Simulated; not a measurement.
# C (Fd-3m): Mo_C, q = 0, part 2 of 2

Aim: the structure, spin and electronic states of Mo_C in C (Fd-3m) with charge 0. The model is a cell of 128 host atoms with 1 C taken out and 1 Mo put in.

Plane-wave PAW DFT, PBEsol; relaxation and single points of a defect supercell.

So far: Starting point; Geometry, PBEsol.

### Step 3. Single point on the relaxed structure

Level of this step: plane-wave PAW DFT, PBEsol; single point of a neutral defect supercell on the structure relaxed with PBEsol; PAW set soft_1.

Defect states can disperse in a cell of this size, so the energy is taken again at a 2×2×2 shifted mesh, on the relaxed structure. This run also reports how far each state near the gap is spread.

The sampling is now a 2×2×2 shifted mesh.

File q0.point/input.yaml:

```yaml
crystal:
  checkpoint: "../q0.relax_smeared.run"
  host: checkpoint
basis:
  ecutwfc: 420
  xc_grid: 2
hamiltonian:
  xc: pbesol
  pseudopotentials: { kind: paw, paw: { folder: soft_1 }, xc_functional: pbe }
kpoints:
  mp_grid: { grid: [2, 2, 2], shift: [0.5, 0.5, 0.5] }
scf:
  occupations: { method: fermi_dirac, width: 0.01 }
  max_iter: 100
output:
  forces: true
  eigenvalues: true
  charged_corrections:
    epsilon: 5.87
    static_epsilon: 5.87
    defect_position: [0.5, 0.5, 0.5]
  eigenstates: { localisation: true }
  populations: true
  band_densities: [{ bands: [v1, v1] }, { bands: [c1, c1] }]
  write_density: true
  write_potential: true
  volumetric_format: npy
checkpoint:
  read: "../q0.relax_smeared.run"
  write: "../q0.point.run"
  compress: false
  write_wavefunctions: false
  write_every: 100000
```

Command:

```bash
$ dft run input.yaml --threads 4 --pin off --max-ram 7536MiB --backend cpu --events-out ev --progress --plain --runs-dir out
```

Numbers of over 12 decimals in the logs are rounded to 6 here.

The log of the run:

```text
[...]
crystal.checkpoint: the structure is that of <dir>, a `relax` run, at its step 6: its result, under pbesol at a charge of 0 e; 128 atoms read, 0 with a starting moment; crystal.structure_sha256 for this input is
[...]
Crystal: 128 atoms, lattice volume = 718.100 Å³
Basis set: ecut = 420 eV, 14163 PW (Γ), exchange–correlation on 144×144×144 points (8 copies of the dense FFT grid, shifted against one another)
Bands: 389, of which v1, the nominal top of the filled ones, is band 261 counted from 1 (260 counted from 0)
Symmetry: 1 space group operations
[...]
k-points: 4 of 8 (time reversal used)
[...]
SCF iter   9: F=-36211.210242 eV  HF=-36211.210242 eV  |F-HF|=2.11e-9  |Δ(HF+E_count)|=   7.97e-9  Δρ=7.44e-7  dr2=3.49e-9  ethr=1.92e-11  ⟨swp⟩=13.8  Hψ=9171  notcnv=0
SCF 1 converged in 9 iterations: F = -36211.210242 eV  dr2 = 3.49e-9
[...]
SCF converged after 9 iterations
Free energy (F): -36211.210242 eV
[...]
Internal energy: -36211.200595 eV  (E = F + TS)
E sigma→0 (E₀):  -36211.205419 eV
Entropy (-TS):   -0.009646 eV (-0.075 meV/atom)
Fermi energy:    15.684923 eV
[...]
--- Forces (eV/Å), atoms counted from 1 ---
  atom   1  C      0.03357936     0.03593848     0.03089458
  atom   2  C     -0.03403585    -0.03676612    -0.03373104
  [... 50 atoms left out ...]
  atom  53  C      0.13960145     0.00533071     0.00593730
  atom  54  C     -0.41428792    -0.02409116    -0.02815975
  [... 6 atoms left out ...]
  atom  61  C      0.16411980    -0.06516033    -0.04265294
  [... 15 atoms left out ...]
  atom  77  C      0.00841000     0.13953267     0.00642534
  atom  78  C     -0.03150064    -0.41293866    -0.03328509
  [... 4 atoms left out ...]
  atom  83  C      0.00815920     0.00567098     0.13501245
  atom  84  C     -0.02684411    -0.01496124    -0.41160389
  atom  85  Mo     0.36555809     0.35416696     0.37140870
  atom  86  C     -0.10619730    -0.10700494    -0.10294165
  [... 4 atoms left out ...]
  atom  91  C     -0.04363777    -0.06786383     0.16784050
  [... 37 atoms left out ...]
  max |Σ_I F_I| component: 1.39e-5 eV/Å
--- Band table (eV) ---
[...]
[... further k-points left out ...]
--- Löwdin populations: 128 sites ---
  site symbol       q [e]
     0      C      3.9873
     1      C      3.9875
  [... 50 atoms left out ...]
    52      C      3.9955
    53      C      4.1191
  [... 6 atoms left out ...]
    60      C      3.9942
  [... 15 atoms left out ...]
    76      C      3.9955
    77      C      4.1188
  [... 4 atoms left out ...]
    82      C      3.9955
    83      C      4.1191
    84     Mo     13.3457
    85      C      4.1306
  [... 4 atoms left out ...]
    90      C      3.9942
  [... 37 atoms left out ...]
  spilling = 0.003280 (of n_electrons = 522.000000)
--- Band densities, each state counted as filled ---
  window                                       electrons  max residual (eV)  cut levels
  bands: [v1, v1]                               2.000000             2.0e-9           1
  bands: [c1, c1]                               2.000000             1.1e-4           1
```

Elapsed: 2 min, on 4 threads of Arm Neoverse V2, shared host; peak memory 4.9 GiB; 7.2 min of CPU time.

In the SCF lines HF is the Harris–Foulkes energy and dr2 the Hartree energy of the density residual, in eV; the loop may stop once dr2 is under the threshold and the program's other checks hold. Hψ counts applications of the Hamiltonian.

Under PBEsol at a 2×2×2 shifted mesh the largest force component on this structure is 0.41 eV/Å, so it isn't at rest in these settings.

From eigenstates.tsv, first k-point; energies on the run's zero. The participation number counts the atoms that a state is spread over, of 128; bands count from 0.

```csv
spin,band,energy (eV),occupation,participation,largest share on,share
both,256,13.026,2.00,72.5,C84,0.05
both,257,13.436,2.00,17.7,C86,0.18
both,258,13.631,2.00,106.0,Mo85,0.04
both,259,13.631,2.00,105.9,Mo85,0.04
both,260,15.619,2.00,2.9,Mo85,0.58
both,261,15.619,2.00,2.9,Mo85,0.58
both,262,18.234,0.00,65.0,Mo85,0.07
both,263,18.235,0.00,65.3,Mo85,0.07
both,264,18.258,0.00,42.2,Mo85,0.10
both,265,18.415,0.00,115.9,C109,0.02
both,266,18.416,0.00,115.9,C115,0.02
```

Löwdin populations of the atoms near the centre, and their excess over far atoms of the same element, which can also hold differences between inequivalent host sites (the log counts sites from 0):

```csv
atom,distance from the centre (Å),electrons,excess
Mo85,0.03,13.346,-
C86,1.84,4.131,0.143
C54,1.85,4.119,0.132
C84,1.86,4.119,0.132
C78,1.86,4.119,0.131
C53,2.57,3.995,0.008
C83,2.57,3.995,0.008
C61,2.57,3.994,0.007
```

Valence density in the ac plane at fractional y = 0.500, through the centre, with atoms of C and Mo within 0.45 Å of it. It is the smooth field of the valence electrons, not physical close to the nuclei.

Ten steps, logarithmic in the rise over the least value, from '0' (0.2 e/Å³) to '9' (6.7 e/Å³), each cell a mean:
```
6653246665324666532466653246
6653014565201466520146653014
5654212455421346542124654212
5565544556544455654445565444
6655666665556666656666665666
6654566665456666545666654566
6653246664224566532466653246
6652024664201356531145653014
4554223555322245543124554212
5565445555556655555445565544
6666666655568987555666666666
6654566664468999644666655566
6653346664237999742456653246
6652014665203688741135653014
4554212455411356541124554212
5565444556543345554344565444
6665666666556665555566655666
6654566665456666555666654566
6653246665324666543466653246
6653014665201466531246653014
4554212455421356542124654212
5565444556544455654444565444
6665666666566666656666666666
6654566665456666545666655566
```
Columns run along a (10.1 Å), rows up along c (10.1 Å). Atoms in or near the plane, at fractional coordinates: C at (0.00, 0.00), C at (0.00, 0.25), C at (0.00, 0.50), C at (0.00, 0.75), C at (0.25, 0.00), C at (0.25, 0.25), C at (0.24, 0.50), C at (0.24, 0.76), C at (0.50, 0.00), C at (0.50, 0.24), Mo at (0.50, 0.50), C at (0.50, 0.75), C at (0.75, 0.00), C at (0.76, 0.24) and more.

Electrostatic potential energy in the ac plane at fractional y = 0.500, through the centre, with atoms of C and Mo within 0.45 Å of it. With pseudopotentials it is smooth inside the atoms' cores, unlike the true potential.

Values in eV, 13 rows by 16 columns, each cell a mean:
```
-24   2  13   0 -24   2  13   0 -24   2  13  -1 -24   1  13   0
  2  -4  11  11   4  -3  11  11   3  -4  11  12   4  -3  11  12
-14  -6   1 -24 -14  -6   2 -21 -18  -6   2 -20 -15  -7   1 -21
-34   2  12 -12 -31   4  12  -7 -32   0  12 -10 -33   0  12 -11
  2   3  13  11   1   8  10   9   7   2  11  13   4   2  12  13
 -7 -11   1 -12  -5   3  -6 -31 -16  -1   3  -9  -7 -11   1 -10
-38   1   9 -24 -35   5   1 -40 -48 -15  10 -16 -39  -2   9 -20
 -2   5  14  11  -1   6  13   1 -19 -10  11  12   0   4  13  11
  0 -12   4   1   0 -12   5   4   6   2   8   4   1 -11   5   1
-35   1   6 -27 -35   1   6 -26 -32  -1   4 -24 -34   0   6 -27
-12   4  14   7 -12   4  14   5 -15   2  13   6 -15   1  14   7
  3  -9   8   9   3  -9   8   9   2  -8   9   9   4  -8   8   9
-25  -2   3 -27 -25  -2   3 -27 -25  -4   3 -27 -25  -3   2 -27
```
Columns run along a (10.1 Å; values clipped at the 3rd and 97th percentile), rows up along c (10.1 Å). Atoms in or near the plane, at fractional coordinates: C at (0.00, 0.00), C at (0.00, 0.25), C at (0.00, 0.50), C at (0.00, 0.75), C at (0.25, 0.00), C at (0.25, 0.25), C at (0.24, 0.50), C at (0.24, 0.76), C at (0.50, 0.00), C at (0.50, 0.24), Mo at (0.50, 0.50), C at (0.50, 0.75), C at (0.75, 0.00), C at (0.76, 0.24) and more.

### Step 4. Summary of results

```
charge                                                                 : 0
total moment                                                           : none, the run has no spin polarisation
energy over the lowest state of this charge, uncorrected               : 0.53 eV
energy gained in the first finished relaxation of this state as set up : 23.84 eV, from the randomly displaced start
largest displacement from the ideal sites                              : 0.32 Å
neighbours of Mo85                                                     : C 1.85, C 1.85, C 1.85, C 1.86, C 2.54, C 2.55, C 2.55, C 2.57, C 2.57, C 2.57, C 2.57, C 2.57, C 2.57, C 2.59 Å
move of Mo85 off its site                                              : 0.03 Å
states at the filling edge                                             : filled in part
```

In words: At charge 0 the cell relaxes by 23.84 eV from its start (a figure that depends in part on that start) in its first finished relaxation; after the last one (PBEsol) atoms stand up to 0.32 Å from the ideal sites. place-levels (PBEsol) holds charge 0 at 2 μB (lowest) and 0 μB (0.53 eV over the lowest), and puts (+1/0) at 0.33 eV and (0/−1) at 3.16 eV above the valence top, with a gap of 4.02 eV. Another run of this charge, with another spin or start, lies 0.53 eV lower under PBEsol at a 2×2×2 shifted mesh, so this is not the ground state. The energy fell by 23.839 eV from the randomly displaced start; against the sites as typed, C78 ends farthest off, by 0.32 Å, once the mean shift is taken out. Under PBEsol at a 2×2×2 shifted mesh, some levels at the filling edge are filled in part, under a smearing of 0.01 eV. Fixed occupations did not converge here, and a width of 0.01 eV did. Limits: PBEsol makes the gap too small and tends to spread out bound carriers; force components of up to 0.41 eV/Å remain in a run at the final settings.

[Logs are printed without paths, hosts, clocks, repeated set-up lines and the standing remarks that a program may print on its own settings, such as how far it seeks lower states.]

[Hosts, paths, dates, database ids (printed as entryN), source tags and the programs' standing remarks are cut or masked in the printed files.]

[A defect's name tells the site on which it was built; relaxed atoms can leave that site.]

[For some hosts the program warned that the k-mesh of the response run may be too coarse for force constants and the static dielectric constant; such warnings are not shown here.]
